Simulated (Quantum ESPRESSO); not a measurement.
# Bands by layer and vacuum level of monolayer T-CdCl2

How far below the vacuum do the levels of monolayer T-CdCl2 lie, and where along the normal do they sit? Spin–orbit coupling is left out of the bands unless a step names it.

Main program and level: Quantum ESPRESSO 7.5; DFT, PBEsol, plane waves, ultrasoft GBRV pseudopotentials, scalar-relativistic.

Most raw output is cut from this account.

## Step 1: The starting structure

The cell holds 3 atoms: 2 Cl and 1 Cd. Its edges and angles: a = 3.850 Å, b = 3.850 Å, c = 17.910 Å, α = 90.0°, β = 90.0°, γ = 120.0°. It derives from CdCl2. How the cell was made: sheets cut from a layered crystal; 1 sheet. Regions: L1, 1 atom (1 Cl); L2, 1 atom (1 Cd); L3, 1 atom (1 Cl). Vacuum lies along c.

## Step 2: Relaxation

Levels and vacuum steps follow bond lengths, so the atoms are relaxed first. A dispersion term is on.

relax.in reads:

```
&control
  calculation = 'relax'
  prefix = 'pes'
  outdir = './tmp'
  pseudo_dir = './pp'
  tprnfor = .true.
  nstep = 45
  forc_conv_thr = 0.00117
/
&system
  ibrav = 0
  nat = 3
  ntyp = 2
  ecutwfc = 40.0
  ecutrho = 200.0
  occupations = 'smearing'
  nbnd = 21
  smearing = 'fd'
  degauss = 0.00147
  vdw_corr = 'dft-d3'
  dftd3_version = 4
/
&electrons
  conv_thr = 1.8e-08
  mixing_beta = 0.3
  electron_maxstep = 120
  mixing_mode = 'local-TF'
/
&ions
/
ATOMIC_SPECIES
Cl 35.4500 cl_pbesol_v1.4.uspp.F.UPF
Cd 112.4140 cd_pbesol_v1.uspp.F.UPF
CELL_PARAMETERS angstrom
 3.850000000 0.000000000 0.000000000
 -1.925000000 3.334197805 0.000000000
 0.000000000 0.000000000 17.910000000
ATOMIC_POSITIONS crystal
Cl 0.333333333 0.666666667 0.581239531
Cd 0.666666667 0.333333333 0.500000000
Cl 0.000000000 0.000000000 0.418760469
K_POINTS automatic
6 6 1 0 0 0
```

The run is started by

```console
OMP_NUM_THREADS=1 mpirun -n 4 pw.x -nk 4 -in relax.in > relax.out
```

It took 2.9 min on 4 MPI ranks of Intel Xeon at 2.50GHz (Skylake/Cascade Lake), shared host; 11 min of CPU time.

The steps of the relaxation:

```csv
step,energy less that of the first step (eV),largest force (eV/Å)
1,0.0000,0.2451
2,-0.0023,0.2165
3,-0.0046,0.1849
4,-0.0072,0.1371
5,-0.0098,0.0642
6,-0.0105,0.0009
```

The atoms that moved most (Å):

```csv
atom,dx,dy,dz,length
Cl1,0.000,0.000,-0.042,0.042
Cl3,0.000,0.000,0.042,0.042
```

The relaxed structure:

```xyz
3
Lattice="3.8500 0.0000 0.0000 -1.9250 3.3342 0.0000 0.0000 0.0000 17.9100" Properties=species:S:1:pos:R:3
Cl    0.0000    2.2228   10.3676
Cd    1.9250    1.1114    8.9550
Cl    0.0000    0.0000    7.5424
```

Numbers from this step:

```
free energy       : -2464.7655 eV
Fermi energy      : -2.381 eV
gap on the k-mesh : 3.949 eV
```

The relaxation ends 3.5 meV an atom lower, with a largest force of 9.2e-4 eV/Å.

## Step 3: Self-consistent run

The self-consistent run comes first.

scf.in reads:

```
&control
  calculation = 'scf'
  prefix = 'pes'
  outdir = './tmp'
  pseudo_dir = './pp'
  tprnfor = .true.
/
&system
  ibrav = 0
  nat = 3
  ntyp = 2
  ecutwfc = 40.0
  ecutrho = 200.0
  occupations = 'smearing'
  nbnd = 21
  smearing = 'fd'
  degauss = 0.00147
/
&electrons
  conv_thr = 1.8e-08
  mixing_beta = 0.3
  electron_maxstep = 120
  mixing_mode = 'local-TF'
/
ATOMIC_SPECIES
Cl 35.4500 cl_pbesol_v1.4.uspp.F.UPF
Cd 112.4140 cd_pbesol_v1.uspp.F.UPF
CELL_PARAMETERS angstrom
 3.850000200 0.000000000 0.000000000
 -1.925000100 3.334196430 0.000000000
 0.000000000 0.000000000 17.910000750
ATOMIC_POSITIONS crystal
Cl 0.333333330 0.666666670 0.578871400
Cd 0.666666670 0.333333330 0.500000000
Cl 0.000000000 0.000000000 0.421128600
K_POINTS automatic
12 12 1 0 0 0
```

The run is started by

```console
OMP_NUM_THREADS=1 mpirun -n 4 pw.x -nk 4 -in scf.in > scf.out
```

Run time: 61 s. Hardware: 4 MPI ranks.

This step gave:

- free energy: -2464.3842 eV

## Step 4: Planar potential and vacuum level

pp.x writes the bare plus Hartree potential and average.x takes its planar mean, whose flat part in the vacuum is the vacuum level.

pp.in reads:

```
&inputpp
  prefix = 'pes'
  outdir = './tmp'
  filplot = 'v.dat'
  plot_num = 11
/
```

average.in reads:

```
1
v.dat
1.0
400
3
3.779
```

The run is started by

```console
OMP_NUM_THREADS=1 pp.x -in pp.in > pp.out
OMP_NUM_THREADS=1 average.x < average.in > average.out
```

Run time: 5.5 s. Hardware: 1 MPI rank.

Numbers from this step:

```yaml
ionisation_potential_upper_face: 7.944 eV
upper_vacuum_level_less_the_lowest_empty_level_kohn_sham_affinity: 3.995 eV
ionisation_potential_lower_face: 7.944 eV
```

From the valence-band maximum. The planar mean, electrostatic potential by z:

z (Å), planar mean, electrostatic potential (eV) and a bar from the least value:
```
      0.0       7.94 ##############################
      0.5       7.94 ##############################
      1.0       7.94 ##############################
      1.5       7.94 ##############################
      2.0       7.94 ##############################
      2.5       7.94 ##############################
      3.0       7.94 ##############################
      3.5       7.94 ##############################
      4.0       7.94 ##############################
      4.5       7.94 ##############################
      5.0       7.94 ##############################
      5.5       7.91 ##############################
      6.0       7.75 ##############################
      6.5       6.87 ############################
      7.0       2.20 ###################
      7.5      -7.23 
      8.0      -2.68 #########
      8.5      -2.70 #########
      9.0      -4.59 #####
      9.5      -2.17 ##########
     10.0      -3.91 #######
     10.5      -6.31 ##
     11.0       3.68 ######################
     11.5       7.15 ############################
     12.0       7.80 ##############################
     12.5       7.92 ##############################
     13.0       7.94 ##############################
     13.5       7.94 ##############################
     14.0       7.94 ##############################
     14.5       7.94 ##############################
     15.0       7.94 ##############################
     15.5       7.94 ##############################
     16.0       7.94 ##############################
     16.5       7.94 ##############################
     17.0       7.94 ##############################
     17.5       7.94 ##############################
```

## Step 5: Bands by layer

The bands are solved at chosen points on the fixed potential, and their plane-wave coefficients give each state's share by layer.

bands.in reads:

```
&control
  calculation = 'bands'
  prefix = 'pes'
  outdir = './tmp'
  pseudo_dir = './pp'
  verbosity = 'high'
/
&system
  ibrav = 0
  nat = 3
  ntyp = 2
  ecutwfc = 40.0
  ecutrho = 200.0
  occupations = 'smearing'
  nbnd = 21
  smearing = 'fd'
  degauss = 0.00147
/
&electrons
  conv_thr = 1.8e-08
  mixing_beta = 0.3
  electron_maxstep = 120
  mixing_mode = 'local-TF'
  diago_full_acc = .true.
/
ATOMIC_SPECIES
Cl 35.4500 cl_pbesol_v1.4.uspp.F.UPF
Cd 112.4140 cd_pbesol_v1.uspp.F.UPF
CELL_PARAMETERS angstrom
 3.850000200 0.000000000 0.000000000
 -1.925000100 3.334196430 0.000000000
 0.000000000 0.000000000 17.910000750
ATOMIC_POSITIONS crystal
Cl 0.333333330 0.666666670 0.578871400
Cd 0.666666670 0.333333330 0.500000000
Cl 0.000000000 0.000000000 0.421128600
K_POINTS crystal
48
 0.33333333 0.33333333 0.00000000 1
 0.31666667 0.31666667 0.00000000 1
 0.30000000 0.30000000 0.00000000 1
 0.28333333 0.28333333 0.00000000 1
 0.26666667 0.26666667 0.00000000 1
 0.25000000 0.25000000 0.00000000 1
 ! [... 40 more points ...]
 0.36666667 0.26666667 0.00000000 1
 0.35000000 0.30000000 0.00000000 1
```

The run is started by

```console
OMP_NUM_THREADS=1 mpirun -n 4 pw.x -nk 4 -in bands.in > bands.out
```

The job ended after 72 s (4 MPI ranks).

A(k,E), total over k along the path and E. Zero: valence-band maximum.

Ten even steps from '0' (0.0 eV⁻¹) to '9' (5.2 eV⁻¹), each cell a mean:
```
332333310000000000121000013333
000000023100000132112223210000
000000000232123200000000000000
000000000000210000000000000000
000000000000000000000000000000
000000000000000000000000000000
000000000000000000000000000000
000000000000000000000000000000
000000000000000000000000000000
000000000000000000000000000000
001211001246764332222333321100
655556677666766654434322345456
000023324775556656531000000000
022212474000000033245666543320
964466300000000000320000023359
123210000112221100002321133331
000012333211011223331112210000
333220000000000000001223333333
000000000000000000000000000000
000000000000000000000000000000
000000000000000000000000000000
000000000000000000000001100000
```
Columns: k along the path (Å⁻¹) from 0 to 2.57; rows upwards: E (eV) from -5.65 to 5.41.

A(k,E), top over k along the path and E. Zero: valence-band maximum.

Ten even steps from '_' (0.00 eV⁻¹) to '@' (1.58 eV⁻¹), each cell a mean:
```
::::::::::::::..____________________......________..::::::::
______________..::..____________::::..__..::::::::..________
__________________..::::..::::::____________________________
________________________..__________________________________
____________________________________________________________
____________________________________________________________
____________________________________________________________
____________________________________________________________
____________________________________________________________
____________________________________________________________
____..::::..__..::--++##@@%%**==--------------==--::....____
**++**++**####%%@@%%####%%####%%**========--::::--==++++++**
________--====--++%%%%##****%%%%####**--..__________________
__::----..::==%%++..__________..----::++**####**++====--::__
@@**--==****--______________________--::__________::----++@@
..::----..__________....::......______..----::....--------..
________..::::--::::..______..::::----::......::::..________
----::....______________________________..::::::::::--------
____________________________________________________________
____________________________________________________________
____________________________________________________________
____________________________________________________________
```
Columns: k along the path (Å⁻¹) from 0 to 2.57; rows upwards: E (eV) from -5.65 to 5.41.

A(k,E), middle over k along the path and E. Zero: valence-band maximum.

Ten even steps from '0' (0.00 eV⁻¹) to '9' (0.76 eV⁻¹), each cell a mean:
```
876887740000000001353100148778
000000056300000265425667630000
000000000475346500000000000000
000000000001320000000000000000
000000000000000000000000000000
000000000000000000000000000000
000000000000000000000000000000
000000000000000000000000000000
000000000000000000000000000000
000000000000000000000000000000
001111001123432111111122221100
544344555554445554444322233345
000012223554345544421000000000
011112474000000033135665543210
975576300000000000430000013459
123200000224443210013321133342
000125566532123556653222210000
565331000000000000013445555665
000000000000000000000000000000
000000000000000000000000000000
000000000000000000000000000000
232211110001111001112345543232
```
Columns: k along the path (Å⁻¹) from 0 to 2.57; rows upwards: E (eV) from -5.65 to 5.41.

Peaks of A(k,E) at the labelled points: for each region the eleven nearest the zero at most, each over 6 % of that point's highest, and the highest may be left out; weight and spread sum the levels within three half widths or 0.3 eV, so near peaks share levels. Peaks of the spectral function, the first 40 of 47 rows:

```csv
point,weight on,E (eV),A (1/eV),weight near the peak,rms spread of levels (eV)
K,total,-3.33,6.362,1,0
K,total,-2.09,12.88,2,0
K,total,-1.75,6.613,1,0
K,total,-0.27,12.53,2,0
K,total,5.41,6.358,1,0
K,top,-3.33,1.558,0.245,0
K,top,-2.09,3.672,0.569,0
K,top,-1.75,2.33,0.356,0
K,top,-0.27,3.889,0.621,0
K,top,5.41,1.434,0.226,0
K,middle,-3.33,1.447,0.227,0
K,middle,-2.09,2.508,0.393,0
K,middle,-1.75,0.313,0.04,0
K,middle,-0.27,1.558,0.249,0
K,middle,5.41,2.18,0.343,0
Γ,total,-2.61,6.258,1,0
Γ,total,-0.63,18.37,3,0.01
Γ,total,-0.01,12.37,2,0
Γ,total,3.95,6.373,1,0
Γ,top,-2.61,1.68,0.268,0
Γ,top,-0.63,6.708,1.094,0.01
Γ,top,-0.01,4.905,0.794,0
Γ,top,3.95,1.557,0.244,0
Γ,middle,-2.61,1.875,0.3,0
Γ,middle,-0.63,1.915,0.314,0.011
Γ,middle,-0.01,1.056,0.17,0
Γ,middle,3.95,1.841,0.289,0
M,total,-3.29,6.401,1,0
M,total,-2.67,6.418,1,0
M,total,-1.51,6.618,2,0.125
M,total,-1.25,6.493,2,0.125
M,total,-0.15,7.572,2,0.053
M,total,-0.05,7.57,2,0.053
M,total,4.81,6.213,1,0
M,top,-3.29,1.593,0.249,0
M,top,-2.67,1.933,0.302,0
M,top,-1.51,2.079,0.619,0.125
M,top,-1.25,1.976,0.619,0.125
M,top,-0.15,2.198,0.646,0.053
M,top,-0.05,2.691,0.646,0.053
```

States with weight above 0.08 nearest the zero at K of the zone, within the window kept, -6.0 to 5.4 eV (levels that the program groups as degenerate share a row):

```csv
E (eV),"weight, total","weight, top","weight, middle"
-5.93,2.00,0.07,1.73
-5.90,1.00,0.04,0.56
-3.33,1.00,0.24,0.23
-2.09,2.00,0.57,0.39
-1.75,1.00,0.36,0.04
-0.26,2.00,0.62,0.25
5.41,1.00,0.23,0.34
```

States with weight above 0.08 nearest the zero at Γ of the zone, within the window kept, -6.0 to 5.4 eV (levels that the program groups as degenerate share a row):

```csv
E (eV),"weight, total","weight, top","weight, middle"
-5.94,2.00,0.04,1.65
-2.62,1.00,0.27,0.30
-0.64,1.00,0.31,0.18
-0.62,2.00,0.79,0.14
0.00,2.00,0.79,0.17
3.95,1.00,0.24,0.29
```

States with weight above 0.08 nearest the zero at M of the zone, within the window kept, -6.0 to 5.4 eV (levels that the program groups as degenerate share a row):

```csv
E (eV),"weight, total","weight, top","weight, middle"
-5.82,1.00,0.00,0.90
-5.76,1.00,0.05,0.69
-3.29,1.00,0.25,0.24
-2.67,1.00,0.30,0.15
-1.51,1.00,0.32,0.11
-1.26,1.00,0.30,0.16
-0.15,1.00,0.28,0.16
-0.05,1.00,0.37,0.06
4.82,1.00,0.22,0.33
```

## Step 6: Results

```
ionisation potential          : 7.94 eV
electron affinity (Kohn–Sham) : 4.00 eV
```

The valence top of monolayer T-CdCl2 lies 7.94 eV below the vacuum and the lowest empty level 4.00 eV. The gap on the path is direct at Γ. The in-plane lattice is the parent's, not this functional's own, and band edges are sensitive to such strain. Spin–orbit coupling is left out, which matters for the heavy atoms here. The affinity uses the Kohn–Sham gap, which is too small, so the true affinity is lower and the true ionisation potential usually higher.

[Logs are printed without paths, hosts, clocks, repeated set-up lines and the standing remarks that a program may print on its own settings, such as how far it seeks lower states.]

[Hosts, paths, dates, database ids (printed as entryN), source tags and the programs' standing remarks are cut or masked in the printed files.]

[Maps of the electrostatic potential energy from the unnamed code leave out the sawtooth potential of an applied field or a dipole correction, so their vacuum need not be flat; work functions include it.]
